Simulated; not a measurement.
**Optical spectrum of H3C2, level by level**

Aim: to see which settings the spectrum of H3C2 depends on, and what each costs. The cell comes from an older database entry, whose edges can differ from later determinations, mostly by under a per cent.

Method: DFT, PBE, plane-wave PAW, default files, scalar-relativistic, independent-particle optical response without local fields.

**1. Set-up**

Symmetry: C2/m, No. 12, monoclinic system. Conventional cell: a = 7.159 Å, b = 6.455 Å, c = 4.078 Å, α = 90.00°, β = 101.05°, γ = 90.00°. Nearest to C lie 3 H at 1.07 to 1.09 Å and 1 C at 1.47 Å. Nearest to C lie 2 C at 1.20 to 1.47 Å. Nearest to H lie 1 C at 1.07 Å. Nearest to H lie 1 C at 1.09 Å. Farther neighbours are not listed.

**2. Spectrum**

With the density converged, the vertical transitions are summed over the zone.

File input.yaml:

```yaml
crystal:
  lattice:
    - [3.579445, -3.227645, 0.0]
    - [3.579445, 3.227645, 0.0]
    - [-0.7818911305, 0.0, 4.0025240002]
  atoms:
    - { symbol: C, position: [0.7268, 0.7268, 0.719] }
    - { symbol: C, position: [0.2732, 0.2732, 0.281] }
    - { symbol: C, position: [0.9213, 0.9213, 0.9161] }
    - { symbol: C, position: [0.0787, 0.0787, 0.0839] }
    - { symbol: H, position: [0.4854, 0.217, 0.2281] }
    - { symbol: H, position: [0.783, 0.5146, 0.7719] }
    - { symbol: H, position: [0.5146, 0.783, 0.7719] }
    - { symbol: H, position: [0.217, 0.4854, 0.2281] }
    - { symbol: H, position: [0.73, 0.73, 0.4525] }
    - { symbol: H, position: [0.27, 0.27, 0.5475] }
kpoints:
  mp_grid: { grid: [5, 5, 6] }
scf:
  occupations: { method: fixed }
hamiltonian:
  xc: pbe
  pseudopotentials: { kind: paw }
output:
  optics:
    e_range: [0, 14]
    de: 0.05
    sigma: 0.15
    nscf_kmesh: { grid: [6, 6, 6] }
    bands: { spectra_wanted_up_to: 14 }
```

On the command line:

```
dft run input.yaml --threads 4 --pin off --max-ram 8192MiB --backend cpu --events-out ev --progress --plain --runs-dir out
```

Numbers of over 12 decimals in the logs are rounded to 6 here.

Log:

```text
[...]
Crystal: 10 atoms, lattice volume = 92.484 Å³
Basis set: ecut = 420 eV, 1795 PW (Γ)
Bands: 21, of which v1, the nominal top of the filled ones, is band 11 counted from 1 (10 counted from 0)
[...]
Space group: C2/m (ITA 12), of the structure as read, at distance tolerance 4.5e-5 Å
k-points: 48 of 150
[...]
preconditioner: auto → none  [insulator: Δε(μ)=5.205 eV  Ē_g=15.037 eV  n_scr=16 (ndim 8)  ℏωp=18.1 eV  f_vac=0.040  ε∞_Penn≈2.5]
[...]
SCF 1 converged in 9 iterations: F = -1098.429693 eV  dr2 = 1.79e-12
[...]
SCF converged after 9 iterations
Free energy (F): -1098.429693 eV
[...]
Fermi energy:    -0.630467 eV
[...]
(head of the table of spectra)
# eps_inf(xx yy zz) = 3.277009 2.343607 2.748310
# eps_inf_bands = all
# eps_inf_summed_bands(xx yy zz) = 3.232626 2.283840 2.694005
# eps_inf_completed(xx yy zz) = 3.277009 2.343607 2.748310
# k_sum = mesh_cells
# eps2_relative_error = 0.0011
# eps_inf_relative_error = 0.0043
# f_sum_n_eff(xx yy zz) = 16.803821 15.483080 15.995639 of n_electrons = 22.000000
# f_sum_n_eff_momentum_only(xx yy zz) = 18.220584 17.096178 17.515469
# n_bands = 36
# n_bands_set_by = photon_energy
# valid_up_to_ev = 20.660787
# evaluated_top_ev = 37.950000
# all_electron_strengths = true
# band_completion = completed
# lanczos_steps = 7
# wanted_up_to_ev = 14.000000
# change_inside_cells = 0.0007 (estimated)
```

Run time: 16 s. Hardware: 4 threads of Intel Xeon Platinum 8488C (Sapphire Rapids), shared host; peak memory 1 GiB; 63 s of CPU time.

This step gave:

```
electronic dielectric constant ε∞, mean over x, y and z (by symmetry where fewer were run) : 2.790
absorption onset, first axis (α over 10⁴ cm⁻¹, or the direct gap if that lies higher)      : 5.511 eV
main peak of Im epsilon, first axis                                                        : 6.390 eV
centre of weight of the strongest loss peak in the window                                  : 8.445 eV
least direct gap on the mesh                                                               : 5.283 eV
bands summed                                                                               : 36
spectra valid up to                                                                        : 20.66 eV
program's estimate of the k-sum error in Im epsilon                                        : 0.11 %
electrons in the f-sum                                                                     : 16.80
```

The Im ε has structure finer than the step of the table below, so its rows give means over 0.5 eV, whole bins alone (the curve runs from 0 to 14 eV). Peaks (eV: height): E ∥ x 6.40: 14.9; E ∥ y 6.35: 1.30, 10.50: 3.07, 12.10: 5.24; E ∥ z 6.55: 6.52, 9.95: 3.20, 11.80: 3.21, 13.80: 2.92.

Table of Im ε by photon energy; means over each step:

| photon energy (eV) | E ∥ x | E ∥ y | E ∥ z |
| --- | --- | --- | --- |
| 5.0 | 1.1e-4 | 2.3e-4 | 7.7e-5 |
| 5.5 | 0.207 | 0.0167 | 0.165 |
| 6.0 | 5.05 | 0.553 | 2.25 |
| 6.5 | 13.2 | 1.24 | 6.05 |
| 7.0 | 6.71 | 0.759 | 3.15 |
| 7.5 | 2.06 | 0.517 | 1.09 |
| 8.0 | 1.09 | 0.758 | 0.866 |
| 8.5 | 0.677 | 0.536 | 0.599 |
| 9.0 | 0.446 | 0.545 | 0.608 |
| 9.5 | 0.493 | 0.901 | 1.41 |
| 10.0 | 1.17 | 1.66 | 2.94 |
| 10.5 | 1.89 | 2.80 | 2.36 |
| 11.0 | 1.60 | 2.29 | 1.88 |
| 11.5 | 1.87 | 2.91 | 2.40 |
| 12.0 | 2.06 | 4.61 | 2.96 |
| 12.5 | 1.59 | 3.73 | 2.79 |
| 13.0 | 1.61 | 2.99 | 2.28 |
| 13.5 | 2.55 | 2.91 | 2.69 |

**3. Functional LDA**

Another local or semilocal functional on the same cell shows how much of the result is the choice of functional.

This step: DFT, LDA, plane-wave PAW, default files, scalar-relativistic, independent-particle optical response without local fields.

input.yaml: that of step 2 with these lines changed.

```diff
@@ -21,3 +21,3 @@
 hamiltonian:
-  xc: pbe
+  xc: lda
   pseudopotentials: { kind: paw }
```

Log:

```text
[...]
Crystal: 10 atoms, lattice volume = 92.484 Å³
Basis set: ecut = 420 eV, 1795 PW (Γ)
Bands: 21, of which v1, the nominal top of the filled ones, is band 11 counted from 1 (10 counted from 0)
[...]
k-points: 48 of 150
[...]
SCF 1 converged in 9 iterations: F = -1064.331408 eV  dr2 = 2.98e-12
[...]
SCF converged after 9 iterations
Free energy (F): -1064.331408 eV
[...]
Fermi energy:    -0.827990 eV
[...]
(head of the table of spectra)
# eps_inf(xx yy zz) = 3.386424 2.434109 2.849423
# eps_inf_bands = all
# eps_inf_summed_bands(xx yy zz) = 3.343601 2.376150 2.796847
# eps_inf_completed(xx yy zz) = 3.386424 2.434109 2.849423
# k_sum = mesh_cells
# eps2_relative_error = 0.0011
# eps_inf_relative_error = 0.0042
# f_sum_n_eff(xx yy zz) = 16.884218 15.544294 16.075049 of n_electrons = 22.000000
# f_sum_n_eff_momentum_only(xx yy zz) = 18.318439 17.179456 17.617207
# n_bands = 37
# n_bands_set_by = photon_energy
# valid_up_to_ev = 21.191483
# evaluated_top_ev = 37.750000
# all_electron_strengths = true
# band_completion = completed
# lanczos_steps = 7
# wanted_up_to_ev = 14.000000
# change_inside_cells = 0.0006 (estimated)
```

The job ended after 15 s (4 threads; peak memory 1.1 GiB).

Numbers from this step:

```
electronic dielectric constant ε∞, mean over x, y and z (by symmetry where fewer were run) : 2.890
absorption onset, first axis (α over 10⁴ cm⁻¹, or the direct gap if that lies higher)      : 5.321 eV
main peak of Im epsilon, first axis                                                        : 6.298 eV
centre of weight of the strongest loss peak in the window                                  : 8.360 eV
least direct gap on the mesh                                                               : 5.061 eV
bands summed                                                                               : 37
spectra valid up to                                                                        : 21.19 eV
electrons in the f-sum                                                                     : 16.88
```

The runs together, line E ∥ x. Table of Im ε, E ∥ x by photon energy; read off at these points:

| photon energy (eV) | base run | functional LDA |
| --- | --- | --- |
| 5.00 | 0 | 3.4e-4 |
| 5.50 | 0.0842 | 0.620 |
| 6.00 | 4.09 | 7.33 |
| 6.30 | 13.8 | 14.7 |
| 6.40 | 14.9 | 13.7 |
| 6.50 | 13.7 | 12.4 |
| 7.00 | 6.27 | 4.73 |
| 7.50 | 1.98 | 2.17 |
| 8.00 | 1.07 | 1.10 |
| 8.50 | 0.696 | 0.681 |
| 9.00 | 0.431 | 0.582 |
| 9.50 | 0.473 | 0.770 |
| 10.00 | 1.16 | 1.90 |
| 10.50 | 1.98 | 1.69 |
| 11.00 | 1.60 | 1.61 |
| 11.50 | 1.79 | 2.49 |
| 12.00 | 2.09 | 1.52 |
| 12.50 | 1.57 | 1.61 |
| 13.00 | 1.52 | 2.01 |
| 13.50 | 2.61 | 2.83 |
| 14.00 | 2.77 | 2.40 |

ε∞ goes from 2.79 to 2.89, the least direct gap goes from 5.28 to 5.06 eV, the onset goes from 5.51 to 5.32 eV and the main peak goes from 6.39 to 6.30 eV, at about the same cost.

**4. Functional r2SCAN**

The geometry of step 2 again, with the functional and the cutoff changed.

One rung up from the GGA: a meta-GGA.

This step: DFT, r2SCAN, plane-wave PAW, default files, scalar-relativistic, independent-particle optical response without local fields.

input.yaml: that of step 3 with these lines changed.

```diff
@@ -21,3 +21,3 @@
 hamiltonian:
-  xc: lda
+  xc: r2scan
   pseudopotentials: { kind: paw }
```

Total energies of two functionals don't compare. The cutoff isn't typed and follows the default for these files.

Log:

```text
[...]
Crystal: 10 atoms, lattice volume = 92.484 Å³
Basis set: ecut = 500 eV, 2343 PW (Γ), exchange–correlation on 144×144×120 points (64 copies of the dense FFT grid, shifted against one another)
Bands: 21, of which v1, the nominal top of the filled ones, is band 11 counted from 1 (10 counted from 0)
[...]
k-points: 48 of 150
[...]
SCF 1 converged in 9 iterations: F = -1101.753685 eV  dr2 = 5.12e-12
[...]
SCF converged after 9 iterations
Free energy (F): -1101.753685 eV
[...]
Fermi energy:    -0.883085 eV
[...]
(head of the table of spectra)
# eps_inf(xx yy zz) = 3.135144 2.269771 2.653497
# eps_inf_bands = all
# eps_inf_summed_bands(xx yy zz) = 3.092558 2.211894 2.601066
# eps_inf_completed(xx yy zz) = 3.135144 2.269771 2.653497
# k_sum = mesh_cells
# eps2_relative_error = 0.0012
# eps_inf_relative_error = 0.0046
# f_sum_n_eff(xx yy zz) = 17.726916 16.338985 16.875240 of n_electrons = 22.000000
# f_sum_n_eff_momentum_only(xx yy zz) = 17.403711 16.322326 16.726319
# n_bands = 36
# n_bands_set_by = photon_energy
# valid_up_to_ev = 21.460075
# evaluated_top_ev = 39.900000
# all_electron_strengths = true
# band_completion = completed
# lanczos_steps = 7
# wanted_up_to_ev = 14.000000
# change_inside_cells = 0.0006 (estimated)
```

Elapsed: 23 s, on 4 threads; peak memory 1.3 GiB; 88 s of CPU time.

Numbers from this step:

- electronic dielectric constant ε∞, mean over x, y and z (by symmetry where fewer were run): 2.686
- absorption onset, first axis (α over 10⁴ cm⁻¹, or the direct gap if that lies higher): 5.896 eV
- main peak of Im epsilon, first axis: 6.816 eV
- centre of weight of the strongest loss peak in the window: 8.925 eV
- least direct gap on the mesh: 5.645 eV
- bands summed: 36
- spectra valid up to: 21.46 eV
- program's estimate of the k-sum error in Im epsilon: 0.12 %
- electrons in the f-sum: 17.73

The runs together, line E ∥ x. Table of Im ε, E ∥ x by photon energy; read off at these points:

| photon energy (eV) | base run | functional r2SCAN |
| --- | --- | --- |
| 5.00 | 0 | 0 |
| 5.50 | 0.0842 | 4.8e-5 |
| 6.00 | 4.09 | 0.252 |
| 6.40 | 14.9 | 3.80 |
| 6.50 | 13.7 | 6.14 |
| 6.80 | 10.6 | 14.3 |
| 7.00 | 6.27 | 11.9 |
| 7.50 | 1.98 | 5.00 |
| 8.00 | 1.07 | 1.88 |
| 8.50 | 0.696 | 1.04 |
| 9.00 | 0.431 | 0.701 |
| 9.50 | 0.473 | 0.444 |
| 10.00 | 1.16 | 0.461 |
| 10.50 | 1.98 | 0.867 |
| 11.00 | 1.60 | 1.90 |
| 11.50 | 1.79 | 1.59 |
| 12.00 | 2.09 | 1.58 |
| 12.50 | 1.57 | 2.32 |
| 13.00 | 1.52 | 1.45 |
| 13.50 | 2.61 | 1.65 |
| 14.00 | 2.77 | 1.85 |

ε∞ goes from 2.79 to 2.69, the least direct gap goes from 5.28 to 5.65 eV, the onset goes from 5.51 to 5.90 eV and the main peak goes from 6.39 to 6.82 eV, at 1.4 times the base run's time.

**5. Static response with local fields, r2SCAN**

A static field by perturbation theory: the induced potential is included, and the Born charges come with it.

This step: DFT, r2SCAN, plane-wave PAW, default files, scalar-relativistic, static field response by perturbation theory with local fields.

input.yaml: that of step 4 with these lines changed.

```diff
@@ -23,8 +23,2 @@
   pseudopotentials: { kind: paw }
-output:
-  optics:
-    e_range: [0, 14]
-    de: 0.05
-    sigma: 0.15
-    nscf_kmesh: { grid: [6, 6, 6] }
-    bands: { spectra_wanted_up_to: 14 }
+dielectric: {}
```

Log:

```text
[...]
Crystal: 10 atoms, lattice volume = 92.484 Å³
Basis set: ecut = 500 eV, 2343 PW (Γ), exchange–correlation on 144×144×120 points (64 copies of the dense FFT grid, shifted against one another)
Bands: 21, of which v1, the nominal top of the filled ones, is band 11 counted from 1 (10 counted from 0)
[...]
k-points: 76 of 150 (irreducible under 1 space group operation, time reversal used)
[...]
SCF 1 converged in 9 iterations: F = -1101.753685 eV  dr2 = 4.62e-12
[...]
DFPT response loops at Γ: preconditioner auto → none (the input reference at scf.mixing.eps_inf says where Resta's filter doesn't serve); β = 0.50; Broyden in place of MSR1
SCF converged after 9 iterations
Free energy (F): -1101.753685 eV
[...]
Fermi energy:    -0.883085 eV
[...]
ε∞ (high-frequency dielectric tensor):
[...]
```

It took 28 s on 4 threads; peak memory 1.3 GiB.

Numbers from this step:

```
electronic dielectric constant ε∞, mean over x, y and z (by symmetry where fewer were run) : 2.402
```

ε∞ with local fields:

```
2.70 0.00 0.36
0.00 2.14 0.00
0.36 0.00 2.37
```

Diagonal elements. Born, by row:

| atom | Z*xx (e) | Z*yy (e) | Z*zz (e) |
| --- | --- | --- | --- |
| C1 | 0.029 | 0.056 | 0.096 |
| C2 | 0.029 | 0.056 | 0.096 |
| C3 | -0.05 | -0.333 | -0.157 |
| C4 | -0.05 | -0.333 | -0.157 |
| H5 | -0.014 | 0.075 | 0.079 |
| H6 | -0.014 | 0.075 | 0.079 |
| H7 | -0.014 | 0.075 | 0.079 |
| H8 | -0.014 | 0.075 | 0.079 |
| H9 | 0.049 | 0.127 | -0.097 |
| H10 | 0.049 | 0.127 | -0.097 |

The principal values of the ε∞ with local fields are 2.14, 2.14 and 2.93.

**6. Cost and result**

Missteps, static runs and runs along another axis are left out of this table.

Times are for 4 threads of Intel Xeon Platinum 8488C (Sapphire Rapids), shared host. The series side by side:

| no. | run | electronic dielectric constant ε∞, mean over x, y and z (by symmetry where fewer were run) | least direct gap on the mesh (eV) | absorption onset, first axis (α over 10⁴ cm⁻¹, or the direct gap if that lies higher) (eV) | main peak of Im epsilon, first axis (eV) | time | memory (GiB) |
| --- | --- | --- | --- | --- | --- | --- | --- |
| 1 | spectrum | 2.790 | 5.283 | 5.511 | 6.390 | 16 s | 1.0 |
| 2 | functional LDA | 2.890 | 5.061 | 5.321 | 6.298 | 15 s | 1.1 |
| 3 | functional r2SCAN | 2.686 | 5.645 | 5.896 | 6.816 | 23 s | 1.3 |

**7. Results**

| Item | Value |
| --- | --- |
| electronic dielectric constant ε∞, mean over x, y and z (by symmetry where fewer were run) (independent particles) | 2.79 |
| absorption onset, first axis (α over 10⁴ cm⁻¹, or the direct gap if that lies higher) | 5.51 eV |
| main peak of Im epsilon, first axis | 6.39 eV |
| centre of weight of the strongest loss peak in the window, first axis | 8.45 eV |
| electronic dielectric constant ε∞, mean over x, y and z (by symmetry where fewer were run) (static response with local fields, r2SCAN) | 2.40 |

What this shows: ε∞ moves most in “functional r2SCAN” (-4 %) and “functional LDA” (+4 %). The absorption coefficient passes 10⁴ cm⁻¹ at 5.51 eV, in the ultraviolet, so the visible is passed. Across the runs of step 6 the electronic dielectric constant ε∞, mean over x, y and z (by symmetry where fewer were run) runs from 2.69 (functional r2SCAN) to 2.89 (functional LDA), while the wall time spans a factor of 1.5. In the base spectrum excitons and phonon-assisted transitions are missing, and so are local fields; PBE gaps are as a rule too small, which pulls the onset down and ε∞ up. In the base run ε includes the program's bounded estimate of what the bands above those summed add.

[Logs are printed without paths, hosts, clocks, repeated set-up lines and the standing remarks that a program may print on its own settings, such as how far it seeks lower states.]

[Hosts, paths, dates, database ids (printed as entryN), source tags and the programs' standing remarks are cut or masked in the printed files.]
